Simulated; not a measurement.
**Na2H2Pd (model structure) sheet: optical absorption**

A sheet has no bulk dielectric constant, so the results for Na2H2Pd (model structure) are given per area. The cell was made here by substitution or stacking, whether or not such a phase is known.

Program: an electronic-structure code. Level of theory: DFT, PBE, plane-wave PAW, default files, scalar-relativistic, independent-particle optical response without local fields. Results are calculated unless marked as measured.

## 1. The structure

The cell holds 5 atoms: 1 Pd, 2 Na and 2 H. Cell: a = 3.540 Å, b = 5.006 Å, c = 31.490 Å, α = 90.0°, β = 90.0°, γ = 45.0°. All Li replaced by Na in a single layer of Li2H2Pd. Vacuum lies along c. The height across the vacuum is the one that the program set for its solve, not the one typed.

## 2. Relaxation

The structure was built or cut out here, so it is relaxed before any spectrum is computed.

This step: DFT, PBE, plane-wave PAW, default files, scalar-relativistic, relaxation.

Contents of input.yaml:

```yaml
crystal:
  lattice:
    - [3.53967735, 0.0, 0.0]
    - [3.53967735, 3.53967735, 0.0]
    - [0.0, 0.0, 19.34437535]
  atoms:
    - { symbol: Pd, position: [0.0, 0.0, 0.5] }
    - { symbol: Na, position: [0.0, 0.5, 0.41167298] }
    - { symbol: Na, position: [0.0, 0.5, 0.58832702] }
    - { symbol: H, position: [0.0, 0.0, 0.40061882] }
    - { symbol: H, position: [0.0, 0.0, 0.59938118] }
  periodic: [true, true, false]
kpoints:
  mp_grid: { grid: [11, 11, 1] }
scf:
  occupations: { method: fermi_dirac, width: 0.05 }
hamiltonian:
  xc: pbe
  pseudopotentials: { kind: paw }
output:
  forces: true
  stress: true
relax:
  f_tol: 0.02
  max_steps: 50
  cell: {}
```

Run with:

```bash
$ dft run input.yaml --threads 4 --pin off --max-ram 8192MiB --backend cpu --events-out ev --progress --plain --runs-dir out
```

Numbers of over 12 decimals in the logs are rounded to 6 here.

The log of the run:

```text
Warning: crystal.periodic: the lattice vector that does not repeat stood 0.000° off the slab's normal, 19.344 Å along it as the deck builds it. The run solves the slab on a vector along the normal, 31.490 Å long, with every atom where it was (on the deck's vector they left 15.50 Å outside them, and the widest stretch free of ions among them is 1.71 Å). A fractional position that the run reports is one of the run's ce [...]
crystal.periodic: the lattice vector that does not repeat stood 0.000° off the slab's normal, 19.344 Å along it as the deck builds it. The run solves the slab on a vector along the normal, 31.490 Å long, with every atom where it was (on the deck's vector they left 15.50 Å outside them, and the widest stretch free of ions among them is 1.71 Å). A fractional position that the run reports is one of the run's cell, which [...]
Engine: dft, x86_64-unknown-linux-gnu
Pseudopotentials: kind: paw
Pseudopotential: Pd, paw, valence charge 18, recommended cutoff 420 eV (normal), Pd.paw
Pseudopotential: Na, paw, valence charge 9, recommended cutoff 420 eV (normal), Na.paw
Pseudopotential: H, paw, valence charge 1, recommended cutoff 420 eV (normal), H.paw
Functional definition: PBE
  parameter kappa = 0.804
  parameter beta = 0.066725
  exchange = pbe_x(kappa = kappa, mu = beta*pi^2/3)
  correlation = pbe_c(beta = beta)
Crystal: 5 atoms, lattice volume = 394.546 Å³
Basis set: ecut = 420 eV, 7677 PW (Γ), exchange–correlation on 48×72×432 points (8 copies of the dense FFT grid, shifted against one another)
Bands: 24, of which v1, the nominal top of the filled ones, is band 19 counted from 1 (18 counted from 0)
Symmetry: 16 space group operations
Space group: P4/mmm (ITA 123), of the structure as read, at distance tolerance 7.3e-5 Å
k-points: 21 of 121
Non-local potential: Pd, projectors of the file, l = 0: 2, l = 1: 2, l = 2: 2, l = 3: 1
Non-local potential: Na, projectors of the file, l = 0: 3, l = 1: 2, l = 2: 1
Non-local potential: H, projectors of the file, l = 0: 2, l = 1: 1
PAW form: soft (Blöchl's): semilocal exchange-correlation on the pseudo side does not see the compensation charge
PAW one-centre angular grid: Pd, 590 points (default); XC on 64 Gauss nodes
PAW one-centre angular grid: Na, 110 points (default); XC on 64 Gauss nodes
PAW one-centre angular grid: H, 110 points (default); XC on 64 Gauss nodes
Initial density: superposition of atomic densities (neutral atoms: chi_scale 0, normalization atom), corrected by the library's trained network
Initial wavefunctions: pseudopotential atomic-orbital guess
Functional: x = pbe(κ = 0.804, μ = 0.219515), c = pbe(β = 0.066725)
SCF iter   1: F=—  HF=-9978.180343 eV  |F-HF|=—  |Δ(HF+E_count)|=         —  Δρ=3.43e-3  dr2=7.88e-2  ethr=1.77e-3  ⟨swp⟩=9.4  Hψ=2910  notcnv=0
preconditioner: auto → LDOS  [insulator: Δε(μ)=0.239 eV  Ē_g=5.618 eV  σ=0.050 eV  W_gap=0.83  n_scr=38 (ndim 8)  ℏωp=7.0 eV  f_vac=0.777  D(μ)=0.22/eV (n_scr^D=2)  ε∞_Penn≈2.5  β→1.0]
SCF iter   2: F=—  HF=-9978.223232 eV  |F-HF|=—  |Δ(HF+E_count)|=   4.29e-2  Δρ=8.35e-3  dr2=3.76e-1  ethr=2.07e-4  ⟨swp⟩=3.7  Hψ=1298  notcnv=0  defer=7  recentre
SCF iter   3: F=—  HF=-9978.168572 eV  |F-HF|=—  |Δ(HF+E_count)|=   5.47e-2  Δρ=1.25e-3  dr2=1.19e-2  ethr=2.07e-4  ⟨swp⟩=3.3  Hψ=1058  notcnv=0  defer=7
SCF iter   4: F=—  HF=-9978.166488 eV  |F-HF|=—  |Δ(HF+E_count)|=   2.08e-3  Δρ=2.83e-4  dr2=7.79e-4  ethr=3.13e-5  ⟨swp⟩=2.4  Hψ=912  notcnv=0  defer=6
SCF iter   5: F=—  HF=-9978.166221 eV  |F-HF|=—  |Δ(HF+E_count)|=   2.67e-4  Δρ=6.89e-5  dr2=2.83e-5  ethr=2.05e-6  ⟨swp⟩=2.3  Hψ=704  notcnv=0  defer=6
SCF iter   6: F=—  HF=-9978.166278 eV  |F-HF|=—  |Δ(HF+E_count)|=   5.66e-5  Δρ=1.25e-5  dr2=7.99e-7  ethr=7.45e-8  ⟨swp⟩=2.7  Hψ=822  notcnv=0  defer=6
SCF iter   7: F=-9978.166278 eV  HF=-9978.166278 eV  |F-HF|=6.53e-9  |Δ(HF+E_count)|=   1.98e-7  Δρ=3.75e-6  dr2=5.68e-8  ethr=2.63e-10  ⟨swp⟩=6.0  Hψ=2046  notcnv=0
SCF 1 converged in 7 iterations: F = -9978.166278 eV  dr2 = 5.68e-8
  greatest PAW one-centre occupation: 0.999 electrons in one spin orbital (limit 2), on the Na atom at site 2 (counted from 0), in its partial waves of l = 0
relax step   1: F+E_penalty+E_count = -9978.16627784 eV  Δ(F+E_penalty+E_count) = +0.000e0 eV  max|allowed force component| = 1.162e0 eV/Å  Δτ_max = 0.0000 Å  P = -0.888 N/m  Ω = 394.546 Å³  fix = [c, alpha, beta]  reactions: c +0.000 N/m  (7 SCF iters, dr2 threshold 1.00e-7 eV, accepted)
Crystal: 5 atoms, lattice volume = 392.729 Å³
Basis set: ecut = 420 eV, 7645 PW (Γ), exchange–correlation on 48×72×432 points (8 copies of the dense FFT grid, shifted against one another)
Initial density: handed on by an earlier stage of this run
Initial wavefunctions: those handed on with the density
iter 1 solved again at ethr=4.41e-4 eV; its pass at ethr=3.10e-3 eV (dr2=1.68e-1 eV) is discarded
SCF iter   1: F=—  HF=-9978.539768 eV  |F-HF|=—  |Δ(HF+E_count)|=         —  Δρ=6.12e-3  dr2=1.73e-1  ethr=4.41e-4  ⟨swp⟩=1.8  Hψ=2630  notcnv=0
preconditioner: auto → LDOS  [insulator: Δε(μ)=0.442 eV  Ē_g=5.794 eV  σ=0.050 eV  W_gap=0.56  n_scr=38 (ndim 8)  ℏωp=7.0 eV  f_vac=0.790  D(μ)=0.81/eV (n_scr^D=6)  ε∞_Penn≈2.5  β→1.0]
SCF iter   2: F=—  HF=-9978.497798 eV  |F-HF|=—  |Δ(HF+E_count)|=   4.20e-2  Δρ=2.65e-3  dr2=3.41e-2  ethr=4.41e-4  ⟨swp⟩=3.7  Hψ=986  notcnv=0
SCF iter   3: F=—  HF=-9978.488377 eV  |F-HF|=—  |Δ(HF+E_count)|=   9.42e-3  Δρ=1.28e-3  dr2=6.93e-3  ethr=8.97e-5  ⟨swp⟩=3.1  Hψ=1094  notcnv=0  defer=1
SCF iter   4: F=—  HF=-9978.487313 eV  |F-HF|=—  |Δ(HF+E_count)|=   1.06e-3  Δρ=1.34e-4  dr2=9.90e-5  ethr=1.82e-5  ⟨swp⟩=2.6  Hψ=885  notcnv=0  defer=6
SCF iter   5: F=—  HF=-9978.487352 eV  |F-HF|=—  |Δ(HF+E_count)|=   3.88e-5  Δρ=3.50e-5  dr2=4.65e-6  ethr=2.61e-7  ⟨swp⟩=2.6  Hψ=734  notcnv=0  defer=6
SCF iter   6: F=-9978.487356 eV  HF=-9978.487356 eV  |F-HF|=3.57e-7  |Δ(HF+E_count)|=   3.59e-6  Δρ=5.11e-6  dr2=1.41e-7  ethr=1.32e-9  ⟨swp⟩=6.0  Hψ=1930  notcnv=0
SCF 2 converged in 6 iterations: F = -9978.487356 eV  dr2 = 1.41e-7
relax step   2: F+E_penalty+E_count = -9978.48735620 eV  Δ(F+E_penalty+E_count) = -3.211e-1 eV  max|allowed force component| = 2.103e-1 eV/Å  Δτ_max = 0.1971 Å  P = -0.374 N/m  Ω = 392.729 Å³  energy of the carried Pulay correction = +1.331e-4 eV  fix = [c, alpha, beta]  reactions: c +0.000 N/m  (6 SCF iters, dr2 threshold 5.00e-7 eV, accepted)
Crystal: 5 atoms, lattice volume = 394.584 Å³
iter 1 solved again at ethr=6.73e-5 eV; its pass at ethr=3.10e-3 eV (dr2=2.56e-2 eV) is discarded
SCF iter   1: F=—  HF=-9978.448147 eV  |F-HF|=—  |Δ(HF+E_count)|=         —  Δρ=2.48e-3  dr2=2.59e-2  ethr=6.73e-5  ⟨swp⟩=2.0  Hψ=2977  notcnv=0
preconditioner: auto → LDOS  [insulator: Δε(μ)=0.483 eV  Ē_g=5.995 eV  σ=0.050 eV  W_gap=0.52  n_scr=38 (ndim 8)  ℏωp=7.0 eV  f_vac=0.803  D(μ)=0.80/eV (n_scr^D=6)  ε∞_Penn≈2.4  β→1.0]
SCF iter   2: F=—  HF=-9978.456388 eV  |F-HF|=—  |Δ(HF+E_count)|=   8.24e-3  Δρ=6.95e-4  dr2=1.99e-3  ethr=6.73e-5  ⟨swp⟩=4.1  Hψ=1041  notcnv=0
SCF iter   3: F=—  HF=-9978.456360 eV  |F-HF|=—  |Δ(HF+E_count)|=   2.85e-5  Δρ=5.51e-4  dr2=1.07e-3  ethr=5.23e-6  ⟨swp⟩=3.0  Hψ=1136  notcnv=0
SCF iter   4: F=—  HF=-9978.456204 eV  |F-HF|=—  |Δ(HF+E_count)|=   1.56e-4  Δρ=1.27e-4  dr2=9.76e-5  ethr=2.83e-6  ⟨swp⟩=2.5  Hψ=889  notcnv=0  defer=1
SCF iter   5: F=—  HF=-9978.456254 eV  |F-HF|=—  |Δ(HF+E_count)|=   5.09e-5  Δρ=3.21e-5  dr2=7.28e-6  ethr=2.57e-7  ⟨swp⟩=2.4  Hψ=732  notcnv=0  defer=1
SCF iter   6: F=—  HF=-9978.456255 eV  |F-HF|=—  |Δ(HF+E_count)|=   9.52e-7  Δρ=1.34e-5  dr2=9.04e-7  ethr=1.92e-8  ⟨swp⟩=2.0  Hψ=642  notcnv=0  defer=1
SCF iter   7: F=-9978.456255 eV  HF=-9978.456255 eV  |F-HF|=2.11e-8  |Δ(HF+E_count)|=   4.09e-8  Δρ=2.80e-6  dr2=4.16e-8  ethr=1.32e-9  ⟨swp⟩=5.2  Hψ=1813  notcnv=0
SCF 3 converged in 7 iterations: F = -9978.456255 eV  dr2 = 4.16e-8
relax step   3: F+E_penalty+E_count = -9978.45625539 eV  Δ(F+E_penalty+E_count) = +3.110e-2 eV  max|allowed force component| = 4.080e-1 eV/Å  Δτ_max = 0.1973 Å  P = +0.506 N/m  Ω = 394.584 Å³  energy of the carried Pulay correction = -2.739e-6 eV  fix = [c, alpha, beta]  (7 SCF iters, dr2 threshold 5.00e-7 eV, rejected (line search))
[...]
relax step   4: F+E_penalty+E_count = -9978.50669208 eV  Δ(F+E_penalty+E_count) = -1.934e-2 eV  max|allowed force component| = 7.255e-2 eV/Å  Δτ_max = 0.0986 Å  P = +0.059 N/m  Ω = 393.140 Å³  energy of the carried Pulay correction = +1.029e-4 eV  fix = [c, alpha, beta]  reactions: c +0.000 N/m  (9 SCF iters, accepted)
[...]
relax step   5: F+E_penalty+E_count = -9978.50818751 eV  Δ(F+E_penalty+E_count) = -1.495e-3 eV  max|allowed force component| = 3.409e-2 eV/Å  Δτ_max = 0.0258 Å  P = -0.032 N/m  Ω = 392.707 Å³  energy of the carried Pulay correction = +1.348e-4 eV  fix = [c, alpha, beta]  reactions: c +0.000 N/m  (5 SCF iters, dr2 threshold 3.29e-7 eV, accepted)
[...]
relax step   6: F+E_penalty+E_count = -9978.50836933 eV  Δ(F+E_penalty+E_count) = -1.818e-4 eV  max|allowed force component| = 3.107e-3 eV/Å  Δτ_max = 0.0036 Å  P = -0.007 N/m  Ω = 392.463 Å³  energy of the carried Pulay correction = +1.526e-4 eV  fix = [c, alpha, beta]  reactions: c +0.000 N/m  (4 SCF iters, dr2 threshold 7.26e-8 eV, accepted)
Initial wavefunctions: pseudopotential atomic-orbital guess (no wavefunctions were taken with the density)
iter 1 solved again at ethr=1.92e-6 eV; its pass at ethr=3.10e-3 eV (dr2=7.31e-4 eV) is discarded
SCF iter   1: F=—  HF=-9978.508162 eV  |F-HF|=—  |Δ(HF+E_count)|=         —  Δρ=7.80e-6  dr2=8.91e-8  ethr=1.92e-6  ⟨swp⟩=4.0  Hψ=4217  notcnv=0
eigensolver tolerance schedule: the retry pair's looser diagonalisation over-reported the residual by 8198.72 of it (diagonalisation noise at an unbounded share of the residual, at the tolerance the schedule requests for it); recorded, not acted on — ethr = c·dr2/N_el stays at c = 1.0e-1
preconditioner: auto → LDOS  [insulator: Δε(μ)=0.436 eV  Ē_g=5.648 eV  σ=0.050 eV  W_gap=0.52  n_scr=38 (ndim 8)  ℏωp=7.0 eV  f_vac=0.793  D(μ)=0.83/eV (n_scr^D=6)  ε∞_Penn≈2.5  β→1.0]
SCF iter   2: F=—  HF=-9978.508208 eV  |F-HF|=—  |Δ(HF+E_count)|=   4.67e-5  Δρ=6.31e-6  dr2=9.86e-8  ethr=2.34e-10  ⟨swp⟩=4.3  Hψ=1457  notcnv=0
SCF iter   3: F=—  HF=-9978.508208 eV  |F-HF|=—  |Δ(HF+E_count)|=   4.10e-9  Δρ=2.61e-6  dr2=1.37e-8  ethr=2.34e-10  ⟨swp⟩=2.3  Hψ=700  notcnv=0
SCF iter   4: F=—  HF=-9978.508208 eV  |F-HF|=—  |Δ(HF+E_count)|=   2.17e-9  Δρ=5.27e-7  dr2=6.64e-10  ethr=3.60e-11  ⟨swp⟩=2.0  Hψ=679  notcnv=0
SCF iter   5: F=—  HF=-9978.508208 eV  |F-HF|=—  |Δ(HF+E_count)|=  1.27e-10  Δρ=1.88e-7  dr2=1.22e-10  ethr=1.75e-12  ⟨swp⟩=3.0  Hψ=1027  notcnv=0
SCF iter   6: F=-9978.508208 eV  HF=-9978.508208 eV  |F-HF|=2.40e-10  |Δ(HF+E_count)|=  1.89e-10  Δρ=3.29e-8  dr2=2.49e-12  ethr=1.00e-12  ⟨swp⟩=8.0  Hψ=2459  notcnv=0
SCF 7 converged in 6 iterations: F = -9978.508208 eV  dr2 = 2.49e-12
relax step   7: F+E_penalty+E_count = -9978.50820845 eV  Δ(F+E_penalty+E_count) = +1.609e-4 eV  max|allowed force component| = 3.102e-3 eV/Å  Δτ_max = 0.0000 Å  P = -0.004 N/m  Ω = 392.463 Å³  fix = [c, alpha, beta]  reactions: c +0.000 N/m  stress off target by 3.69e-3 N/m on what of the cell is left free  SCF on the basis re-selected at this cell (its energy is not comparable with the rows above)  (6 SCF iters)
basis re-selected at this cell: Δ(F+E_penalty+E_count) = +1.609e-4 eV, ΔP = +0.003 N/m vs the last step (what re-selecting the basis moved, of the pressure what is left beyond the Pulay correction that the steps carried, after the strain that the cell walked since its last selection, with what the two solves' SCF thresholds leave and, on support functions, any second-order correction that the steps lacked; it is no m [...]
SCF converged after 6 iterations
Free energy (F): -9978.508208 eV
Harris-Foulkes:  -9978.508208 eV  (|F-HF|=2.40e-10)
Internal energy: -9978.501904 eV  (E = F + TS)
E sigma→0 (E₀):  -9978.505056 eV
Entropy (-TS):   -0.006304 eV (-1.261 meV/atom)
Fermi energy:    -1.649336 eV
--- Per-component energies (eV) ---
  E_band       = -1073.799726
  E_kinetic    = 784.649797
  E_local      = -72946.392003  (includes V_loc(G=0)·N_el)
  E_nonlocal   = 450.150149
  E_hartree    = 35692.512533
  E_xc         = -265.114046
  E_vxc        = -335.555871  (∫ρ·V_xc dr)
  E_paw        = -4278.201778  (= ΣΔE_a)
  E_vpaw       = -411.674543  (= ΣTr[D̂ρ^β])
  E_aug_tail   = -0.002196  (compensation charges beyond the density's cutoff)
  E_ewald      = 30583.895640
  E_smearing   = -0.006304  (= −TS)
  E_closure    = -0.000000  (closes the sum)
  Σ components = -9978.508208   (vs F -9978.508208, Δ=0.00e0)
--- Forces (eV/Å), atoms counted from 1 ---
  atom   1  Pd    -0.00000000     0.00000000     0.00000000
  atom   2  Na     0.00000000     0.00000000    -0.00044457
  atom   3  Na    -0.00000000     0.00000000     0.00044457
  atom   4  H      0.00000000     0.00000000     0.00310177
  atom   5  H      0.00000000     0.00000000    -0.00310177
  max |Σ_I F_I| component: 5.68e-29 eV/Å
--- 2D stress c σ (N/m, compression-positive) ---
       -0.003689       0.000000       0.000000
        0.000000      -0.003689       0.000000
        0.000000       0.000000       0.000000
  P = ½ c Tr σ = -0.0037 N/m
--- Relaxed structure (6 steps of the walk, 5 accepted, 1 SCFs on fresh bases) ---
  F+E_penalty+E_count = -9978.50820845 eV   max|allowed force component| = 3.102e-3 eV/Å   (the final SCF, on the basis selected at the relaxed cell)
  cell:  # Å, volume = 392.4634 Å³
    - [3.530321, 0, 0.0]
    - [3.530321, 3.530321, 0.0]
    - [0.0, 0.0, 31.489867]
  atoms:
    - { symbol: Pd, position: [0, 0, 0.307152] }
    - { symbol: Na, position: [0.0, 0.500000, 0.256989] }
    - { symbol: Na, position: [0.0, 0.500000, 0.357315] }
    - { symbol: H, position: [0, 0, 0.253145] }
    - { symbol: H, position: [0, 0, 0.361160] }
```

Elapsed: 14 s, on 4 threads of Intel Xeon 6975P-C (Granite Rapids), shared host; peak memory 0.81 GiB.

With the open boundary the program solves in a cell lengthened to 31.5 Å along the normal; volumes below are of that cell.

Step by step:

```
step  energy less that of the first step (eV)  largest force component (eV/Å)  volume (Å³)
   1                                   0.0000                          1.1625       394.55
   2                                  -0.3211                          0.2103       392.73
   3                                  -0.2900                          0.4080       394.58
   4                                  -0.3404                          0.0726       393.14
   5                                  -0.3419                          0.0341       392.71
   6                                  -0.3421                          0.0031       392.46
  7*                                  -0.3419                          0.0031       392.46
```

Relaxation steps marked * repeat the geometry before them on a plane-wave basis chosen anew for their cell, so energy and pressure can jump there. Relaxation step 3 was tried and not accepted.

Forces are held to the 16 operations that the run works with; a distortion that breaks them can't arise in this run.

```
cell as run  before  after  change
      a (Å)   3.540  3.530  -0.3 %
      b (Å)   5.006  4.993  -0.3 %
```

The atoms that moved most (Å, along periodic axes as changes of fractional coordinates times the final cell, across vacuum about the mean position):

```
atom     dx     dy      dz  length
  H5  0.000  0.000  -0.222   0.222
  H4  0.000  0.000   0.222   0.222
 Na3  0.000  0.000  -0.129   0.129
 Na2  0.000  0.000   0.129   0.129
```

Final coordinates:

```xyz
5
Lattice="3.5303 0.0000 0.0000 3.5303 3.5303 0.0000 0.0000 0.0000 31.4899" Properties=species:S:1:pos:R:3
Pd    0.0000    0.0000    9.6722
Na    1.7652    1.7652    8.0926
Na    1.7652    1.7652   11.2518
H     0.0000    0.0000    7.9715
H     0.0000    0.0000   11.3729
```

The relaxation ends with a largest force component of 0.0031 eV/Å.

(Part 1 of 2 ends here.)

[Logs are printed without paths, hosts, clocks, repeated set-up lines and the standing remarks that a program may print on its own settings, such as how far it seeks lower states.]

[Hosts, paths, dates, database ids (printed as entryN), source tags and the programs' standing remarks are cut or masked in the printed files.]
